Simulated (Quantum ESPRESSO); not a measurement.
# KMnAs: which magnetic order is lowest, part 2 of 3

Aim: find out which collinear order of KMnAs costs least.

Quantum ESPRESSO 7.5; LDA; plane waves with GBRV 1.5 LDA potentials, no spin-orbit coupling.

So far, absolute magnetization (μB): step 2 (run 1, typed as ferro ++) 7.96.

## (3) Run 2, typed as antiferro +−

pw.in

```
&CONTROL
  calculation = 'scf'
  prefix = 'pwscf'
  outdir = './tmp'
  pseudo_dir = './pseudo'
  disk_io = 'nowf'
/
&SYSTEM
  ibrav = 0
  celldm(1) = 8
  nat = 6
  ntyp = 4
  ecutwfc = 40
  ecutrho = 280
  nbnd = 39
  occupations = 'smearing'
  smearing = 'fd'
  degauss = 0.00734986
  nspin = 2
  starting_magnetization(1) = 0
  starting_magnetization(2) = 0.2333
  starting_magnetization(3) = -0.2333
  starting_magnetization(4) = 0
/
&ELECTRONS
  conv_thr = 1.2d-08
  electron_maxstep = 150
  mixing_beta = 0.3
/
ATOMIC_SPECIES
K      39.0983 k_lda_v1.4.uspp.F.UPF
Mn1    54.9380 mn_lda_v1.5.uspp.F.UPF
Mn2    54.9380 mn_lda_v1.5.uspp.F.UPF
As     74.9216 as_lda_v1.uspp.F.UPF
CELL_PARAMETERS alat
   1.0327039104112    0.0000000000000    0.0000000000000
   0.0000000000000    1.0327039104112    0.0000000000000
   0.0000000000000    0.0000000000000    1.8837335668688
ATOMIC_POSITIONS crystal
K       0.5000000000    0.0000000000    0.6528580000
K       0.0000000000    0.5000000000    0.3471420000
Mn1     0.5000000000    0.5000000000    0.0000000000
Mn2     0.0000000000    0.0000000000    0.0000000000
As      0.5000000000    0.0000000000    0.1707350000
As      0.0000000000    0.5000000000    0.8292650000
K_POINTS automatic
6 6 6 0 0 0
```

On the command line:

```console
OMP_NUM_THREADS=1 mpirun -n 4 pw.x -nk 4 -in pw.in > pw.out
```

The program printed:

```text
[banner, memory and clock lines left out]
Program PWSCF v.7.5 starts

     Message from routine setup:
     using ibrav=0 with symmetry is DISCOURAGED, use correct ibrav instead

     bravais-lattice index     =            0
     lattice parameter (alat)  =       8.0000  a.u.
     unit-cell volume          =    1028.5871 (a.u.)^3
     number of atoms/cell      =            6
     number of atomic types    =            4
     number of electrons       =        58.00
     number of Kohn-Sham states=           39
     kinetic-energy cutoff     =      40.0000  Ry
     charge density cutoff     =     280.0000  Ry
     scf convergence threshold =      1.2E-08
     mixing beta               =       0.3000
     number of iterations used =            8  plain     mixing
     Exchange-correlation= SLA  PZ   NOGX NOGC
                           (   1   1   0   0   0   0   0)

     celldm(1)=   8.000000  celldm(2)=   0.000000  celldm(3)=   0.000000
     celldm(4)=   0.000000  celldm(5)=   0.000000  celldm(6)=   0.000000

     crystal axes: (cart. coord. in units of alat)
               a(1) = (   1.032704   0.000000   0.000000 )
               a(2) = (   0.000000   1.032704   0.000000 )
               a(3) = (   0.000000   0.000000   1.883734 )

     reciprocal axes: (cart. coord. in units 2 pi/alat)
               b(1) = (  0.968332  0.000000  0.000000 )
               b(2) = (  0.000000  0.968332  0.000000 )
               b(3) = (  0.000000  0.000000  0.530861 )

     PseudoPot. # 1 for K  read from file:
     k_lda_v1.4.uspp.F.UPF
     Pseudo is Ultrasoft + core correction, Zval =  9.0

     PseudoPot. # 2 for Mn read from file:
     mn_lda_v1.5.uspp.F.UPF
     Pseudo is Ultrasoft + core correction, Zval = 15.0

     PseudoPot. # 3 for Mn read from file:
     mn_lda_v1.5.uspp.F.UPF
     Pseudo is Ultrasoft + core correction, Zval = 15.0

     PseudoPot. # 4 for As read from file:
     as_lda_v1.uspp.F.UPF
     Pseudo is Ultrasoft + core correction, Zval =  5.0

     atomic species   valence    mass     pseudopotential
     K                 9.00    39.09830     K ( 1.00)
     Mn1              15.00    54.93800     Mn( 1.00)
     Mn2              15.00    54.93800     Mn( 1.00)
     As                5.00    74.92160     As( 1.00)

     Starting magnetic structure
     atomic species   magnetization
     K               0.000
     Mn1             0.233
     Mn2            -0.233
     As              0.000

      8 Sym. Ops. (no inversion) found

   Cartesian axes

     site n.     atom                  positions (alat units)
         1        K      tau(   1) = (   0.5163520   0.0000000   1.2298105  )
         2        K      tau(   2) = (   0.0000000   0.5163520   0.6539230  )
         3        Mn1    tau(   3) = (   0.5163520   0.5163520   0.0000000  )
         4        Mn2    tau(   4) = (   0.0000000   0.0000000   0.0000000  )
         5        As     tau(   5) = (   0.5163520   0.0000000   0.3216193  )
         6        As     tau(   6) = (   0.0000000   0.5163520   1.5621143  )

     number of k points=    40  Fermi-Dirac smearing, width (Ry)=  0.0073
                       cart. coord. in units 2pi/alat
        k(    1) = (   0.0000000   0.0000000   0.0000000), wk =   0.0046296
        k(    2) = (   0.0000000   0.0000000   0.0884768), wk =   0.0092593
        k(    3) = (   0.0000000   0.0000000   0.1769535), wk =   0.0092593
        k(    4) = (   0.0000000   0.0000000  -0.2654303), wk =   0.0046296
        k(    5) = (   0.0000000   0.1613886   0.0000000), wk =   0.0185185
        [... 35 further k-points ...]

     Dense  grid:    81277 G-vectors     FFT dimensions: (  45,  45,  81)

     Smooth grid:    35145 G-vectors     FFT dimensions: (  36,  36,  64)

     Check: negative core charge=   -0.000018
     Generating pointlists ...
     new r_m :   0.3309 (alat units)  2.6475 (a.u.) for type    1
     new r_m :   0.2509 (alat units)  2.0075 (a.u.) for type    2
     new r_m :   0.2509 (alat units)  2.0075 (a.u.) for type    3
     new r_m :   0.2509 (alat units)  2.0075 (a.u.) for type    4

     Initial potential from superposition of free atoms

     starting charge      55.9939, renormalised to      58.0000
     Starting wfcs are   50 randomized atomic wfcs

     Self-consistent Calculation

     iteration #  1     ecut=    40.00 Ry     beta= 0.30
     Davidson diagonalization with overlap
     ethr =  1.00E-02,  avg # of iterations =  5.8

     total energy              =    -612.67419264 Ry
     estimated scf accuracy    <       9.39457936 Ry

     total magnetization       =     0.01 Bohr mag/cell
     absolute magnetization    =     5.19 Bohr mag/cell

     iteration #  2     ecut=    40.00 Ry     beta= 0.30
     Davidson diagonalization with overlap
     ethr =  1.00E-02,  avg # of iterations =  4.4

     total energy              =    -613.37385044 Ry
     estimated scf accuracy    <      31.18197279 Ry

     total magnetization       =    -0.00 Bohr mag/cell
     absolute magnetization    =     0.84 Bohr mag/cell

     [... further iterations left out ...]

     iteration # 17     ecut=    40.00 Ry     beta= 0.30
     Davidson diagonalization with overlap
     ethr =  7.71E-11,  avg # of iterations =  5.2

     negative rho (up, down):  2.150E-05 0.000E+00

     total energy              =    -616.01656185 Ry
     estimated scf accuracy    <       0.00000004 Ry

     total magnetization       =     0.00 Bohr mag/cell
     absolute magnetization    =     7.94 Bohr mag/cell

     iteration # 18     ecut=    40.00 Ry     beta= 0.30
     Davidson diagonalization with overlap
     ethr =  6.67E-11,  avg # of iterations =  2.2

     negative rho (up, down):  2.152E-05 0.000E+00

     Magnetic moment per site  (integrated on atomic sphere of radius R)
     atom   1 (R=0.331)  charge=  8.0627  magn=  0.0000
     atom   2 (R=0.331)  charge=  8.0627  magn=  0.0000
     atom   3 (R=0.251)  charge= 13.2891  magn=  3.5569
     atom   4 (R=0.251)  charge= 13.2884  magn= -3.5568
     atom   5 (R=0.251)  charge=  3.0229  magn=  0.0000
     atom   6 (R=0.251)  charge=  3.0229  magn=  0.0000

     End of self-consistent calculation

     [... lines left out ...]
     the Fermi energy is     6.9294 ev

!    total energy              =    -616.01656185 Ry
     estimated scf accuracy    <       0.00000001 Ry
     smearing contrib. (-TS)   =      -0.00117706 Ry
     internal energy E=F+TS    =    -616.01538479 Ry

     The total energy is F=E-TS. E is the sum of the following terms:
     one-electron contribution =    -470.10600086 Ry
     hartree contribution      =     249.73965958 Ry
     xc contribution           =    -132.59678584 Ry
     ewald contribution        =    -263.05225768 Ry

     total magnetization       =    -0.00 Bohr mag/cell
     absolute magnetization    =     7.94 Bohr mag/cell

     convergence has been achieved in  18 iterations
```

The job ended after 1.9 min (4 MPI ranks of Arm Neoverse V2, shared host; peak memory 0.86 GiB; 7.7 min of CPU time).

Spin moment in the atom's sphere by atom:

```
atom  spin moment in the atom's sphere (μB)
  K1                                   0.00
  K2                                   0.00
 Mn3                                   3.56
 Mn4                                  -3.56
 As5                                   0.00
 As6                                   0.00
```

Read from the output:

```yaml
smearing_term_ts: 0.01601 eV
magnetization: 0 μB
absolute_magnetization: 7.939 μB
final_state: antiferromagnetic
```

Spin density in the ac plane at fractional y = 0.000, with atoms of K and Mn and As within 0.2 Å of it.

Values in e/Å³, 24 rows by 14 columns, each cell a mean:
```
-4.6 -2.0 -0.5 -0.1  0.0  0.0  0.0  0.0  0.0  0.0 -0.1 -0.3 -1.3 -3.9
-1.5 -0.7 -0.2 -0.1  0.0  0.0  0.0  0.0  0.0  0.0 -0.1 -0.2 -0.5 -1.3
-0.3 -0.2 -0.1  0.0  0.0  0.0  0.0  0.0  0.0  0.0  0.0 -0.1 -0.2 -0.3
-0.1 -0.1  0.0  0.0  0.0  0.0  0.0  0.0  0.0  0.0  0.0  0.0  0.0 -0.1
 0.0  0.0  0.0  0.0  0.0  0.0  0.0  0.0  0.0  0.0  0.0  0.0  0.0  0.0
 0.0  0.0  0.0  0.0  0.0  0.0  0.0  0.0  0.0  0.0  0.0  0.0  0.0  0.0
 0.0  0.0  0.0  0.0  0.0  0.0  0.0  0.0  0.0  0.0  0.0  0.0  0.0  0.0
 0.0  0.0  0.0  0.0  0.0  0.0  0.0  0.0  0.0  0.0  0.0  0.0  0.0  0.0
 0.0  0.0  0.0  0.0  0.0  0.0  0.0  0.0  0.0  0.0  0.0  0.0  0.0  0.0
 0.0  0.0  0.0  0.0  0.0  0.0  0.0  0.0  0.0  0.0  0.0  0.0  0.0  0.0
 0.0  0.0  0.0  0.0  0.0  0.0  0.0  0.0  0.0  0.0  0.0  0.0  0.0  0.0
 0.0  0.0  0.0  0.0  0.0  0.0  0.0  0.0  0.0  0.0  0.0  0.0  0.0  0.0
 0.0  0.0  0.0  0.0  0.0  0.0  0.0  0.0  0.0  0.0  0.0  0.0  0.0  0.0
 0.0  0.0  0.0  0.0  0.0  0.0  0.0  0.0  0.0  0.0  0.0  0.0  0.0  0.0
 0.0  0.0  0.0  0.0  0.0  0.0  0.0  0.0  0.0  0.0  0.0  0.0  0.0  0.0
 0.0  0.0  0.0  0.0  0.0  0.0  0.0  0.0  0.0  0.0  0.0  0.0  0.0  0.0
 0.0  0.0  0.0  0.0  0.0  0.0  0.0  0.0  0.0  0.0  0.0  0.0  0.0  0.0
 0.0  0.0  0.0  0.0  0.0  0.0  0.0  0.0  0.0  0.0  0.0  0.0  0.0  0.0
 0.0  0.0  0.0  0.0  0.0  0.0  0.0  0.0  0.0  0.0  0.0  0.0  0.0  0.0
 0.0  0.0  0.0  0.0  0.0  0.0  0.0  0.0  0.0  0.0  0.0  0.0  0.0  0.0
-0.1 -0.1  0.0  0.0  0.0  0.0  0.0  0.0  0.0  0.0  0.0  0.0  0.0 -0.1
-0.5 -0.2 -0.1  0.0  0.0  0.0  0.0  0.0  0.0  0.0  0.0  0.0 -0.2 -0.4
-2.4 -1.0 -0.2 -0.1  0.0  0.0  0.0  0.0  0.0  0.0  0.0 -0.1 -0.7 -2.0
-5.3 -2.6 -0.5 -0.1  0.0  0.0  0.0  0.0  0.0  0.0 -0.1 -0.3 -1.6 -4.8
```
Columns run along a (4.4 Å), rows up along c (8.0 Å). Atoms in or near the plane, at fractional coordinates: K at (0.50, 0.65), Mn at (0.00, 0.00), As at (0.50, 0.17).

Valence density in the ac plane at fractional y = 0.000, with atoms of K and Mn and As within 0.2 Å of it. It is the smooth field of the valence electrons, not physical close to the nuclei.

Ten steps, logarithmic in the rise over the least value, from '0' (0 e/Å³) to '9' (17 e/Å³), each cell a mean:
```
98421111111379
75310000001257
32110000000123
11000000000011
00000011100000
00001233210000
00012466531000
00014666642000
00014666652000
00013566641000
00001344320000
00000112100000
00000000000000
00000000000000
00000000000000
00000111100000
00001222211000
00012233321100
00112311232100
01123245132110
11123233232211
43222322332234
86322222222358
99521111112489
```
Columns run along a (4.4 Å), rows up along c (8.0 Å). Atoms in or near the plane, at fractional coordinates: K at (0.50, 0.65), Mn at (0.00, 0.00), As at (0.50, 0.17).

## (4) Run 3 (no spin polarisation)

Changes to pw.in since step 3:

```diff
@@ -11,3 +11,3 @@
   nat = 6
-  ntyp = 4
+  ntyp = 3
   ecutwfc = 40
@@ -18,7 +18,2 @@
   degauss = 0.00734986
-  nspin = 2
-  starting_magnetization(1) = 0
-  starting_magnetization(2) = 0.2333
-  starting_magnetization(3) = -0.2333
-  starting_magnetization(4) = 0
 /
@@ -31,4 +26,3 @@
 K      39.0983 k_lda_v1.4.uspp.F.UPF
-Mn1    54.9380 mn_lda_v1.5.uspp.F.UPF
-Mn2    54.9380 mn_lda_v1.5.uspp.F.UPF
+Mn     54.9380 mn_lda_v1.5.uspp.F.UPF
 As     74.9216 as_lda_v1.uspp.F.UPF
@@ -41,4 +35,4 @@
 K       0.0000000000    0.5000000000    0.3471420000
-Mn1     0.5000000000    0.5000000000    0.0000000000
-Mn2     0.0000000000    0.0000000000    0.0000000000
+Mn      0.5000000000    0.5000000000    0.0000000000
+Mn      0.0000000000    0.0000000000    0.0000000000
 As      0.5000000000    0.0000000000    0.1707350000
```

The program printed:

```text
     [... lines left out ...]
Program PWSCF v.7.5 starts
     [... lines left out ...]
     number of atoms/cell      =            6
     [... lines left out ...]
     number of electrons       =        58.00
     number of Kohn-Sham states=           39
     kinetic-energy cutoff     =      40.0000  Ry
     charge density cutoff     =     280.0000  Ry
     scf convergence threshold =      1.2E-08
     [... lines left out ...]
     16 Sym. Ops., with inversion, found ( 8 have fractional translation)
     [... lines left out ...]
     number of k points=    40  Fermi-Dirac smearing, width (Ry)=  0.0073
     [... lines left out ...]
     iteration # 19     ecut=    40.00 Ry     beta= 0.30
     [... lines left out ...]
     the Fermi energy is     6.7218 ev
!    total energy              =    -615.87376758 Ry
     estimated scf accuracy    <          9.7E-10 Ry
     smearing contrib. (-TS)   =      -0.02575960 Ry
     [... lines left out ...]
     convergence has been achieved in  19 iterations
```

The job ended after 63 s (4 MPI ranks; peak memory 0.68 GiB; 4.2 min of CPU time).

Numbers from this step:

```
smearing term TS : 0.3505 eV
final state      : non-magnetic (no spin polarisation)
```

## (5) Ranking

An order is kept where moments of 0.15 μB or more survive with the typed signs; meshes match where a doubled cell samples the same k points as the first cell.

Orders:

```
               start        final state  typed order kept  energy over the lowest (meV a seeded atom)  largest site moment (μB)  net moment (μB a cell of the first run)  mesh matched  CPU time (s)
            ferro ++      ferromagnetic               yes                                         377                     3.458                                    7.693           yes         469.2
        antiferro +-  antiferromagnetic               yes                                           0                     3.557                                        0           yes         459.2
no spin polarisation       non-magnetic                 -                                       971.4                         0                                        0           yes         250.8
```

## (6) The lowest state again, with its states saved

Changes to pw.in since step 4:

```diff
@@ -5,3 +5,3 @@
   pseudo_dir = './pseudo'
-  disk_io = 'nowf'
+  disk_io = 'low'
 /
@@ -11,6 +11,6 @@
   nat = 6
-  ntyp = 3
+  ntyp = 4
   ecutwfc = 40
   ecutrho = 280
-  nbnd = 39
+  nbnd = 43
   occupations = 'smearing'
@@ -18,2 +18,7 @@
   degauss = 0.00734986
+  nspin = 2
+  starting_magnetization(1) = 0
+  starting_magnetization(2) = 0.2333
+  starting_magnetization(3) = -0.2333
+  starting_magnetization(4) = 0
 /
@@ -26,3 +31,4 @@
 K      39.0983 k_lda_v1.4.uspp.F.UPF
-Mn     54.9380 mn_lda_v1.5.uspp.F.UPF
+Mn1    54.9380 mn_lda_v1.5.uspp.F.UPF
+Mn2    54.9380 mn_lda_v1.5.uspp.F.UPF
 As     74.9216 as_lda_v1.uspp.F.UPF
@@ -35,4 +41,4 @@
 K       0.0000000000    0.5000000000    0.3471420000
-Mn      0.5000000000    0.5000000000    0.0000000000
-Mn      0.0000000000    0.0000000000    0.0000000000
+Mn1     0.5000000000    0.5000000000    0.0000000000
+Mn2     0.0000000000    0.0000000000    0.0000000000
 As      0.5000000000    0.0000000000    0.1707350000
```

The program printed:

```text
     [... lines left out ...]
Program PWSCF v.7.5 starts
     [... lines left out ...]
     number of atoms/cell      =            6
     [... lines left out ...]
     number of electrons       =        58.00
     number of Kohn-Sham states=           43
     kinetic-energy cutoff     =      40.0000  Ry
     charge density cutoff     =     280.0000  Ry
     scf convergence threshold =      1.2E-08
     [... lines left out ...]
      8 Sym. Ops. (no inversion) found
     [... lines left out ...]
     number of k points=    40  Fermi-Dirac smearing, width (Ry)=  0.0073
     [... lines left out ...]
     iteration # 15     ecut=    40.00 Ry     beta= 0.30
     [... lines left out ...]
     Magnetic moment per site  (integrated on atomic sphere of radius R)
     atom   1 (R=0.331)  charge=  8.0627  magn= -0.0000
     atom   2 (R=0.331)  charge=  8.0627  magn= -0.0000
     atom   3 (R=0.251)  charge= 13.2891  magn=  3.5570
     atom   4 (R=0.251)  charge= 13.2885  magn= -3.5569
     atom   5 (R=0.251)  charge=  3.0229  magn=  0.0000
     atom   6 (R=0.251)  charge=  3.0229  magn=  0.0000
     [... lines left out ...]
     the Fermi energy is     6.9294 ev
!    total energy              =    -616.01656184 Ry
     estimated scf accuracy    <          6.1E-09 Ry
     smearing contrib. (-TS)   =      -0.00117688 Ry
     [... lines left out ...]
     total magnetization       =    -0.00 Bohr mag/cell
     absolute magnetization    =     7.94 Bohr mag/cell
     convergence has been achieved in  15 iterations
```

It took 1.7 min on 4 MPI ranks; peak memory 0.87 GiB.

Read from the output:

| Quantity | Value |
| --- | --- |
| smearing term TS | 0.01601 eV |
| magnetization | 0 μB |
| absolute magnetization | 7.939 μB |
| final state | antiferromagnetic |
| largest moment | 3.557 μB |

(Part 2 of 3 ends here.)

[Logs and program files are shortened in this print: banners, set-up blocks, solver, clock and traceback lines can be left out without a mark of their own.]

[Logs are printed without paths, hosts, clocks, repeated set-up lines and the standing remarks that a program may print on its own settings, such as how far it seeks lower states.]

[Hosts, paths, dates, database ids (printed as entryN), source tags and the programs' standing remarks are cut or masked in the printed files.]

[Where a cell is said to come from a database of computed structures, the database is the Materials Project.]
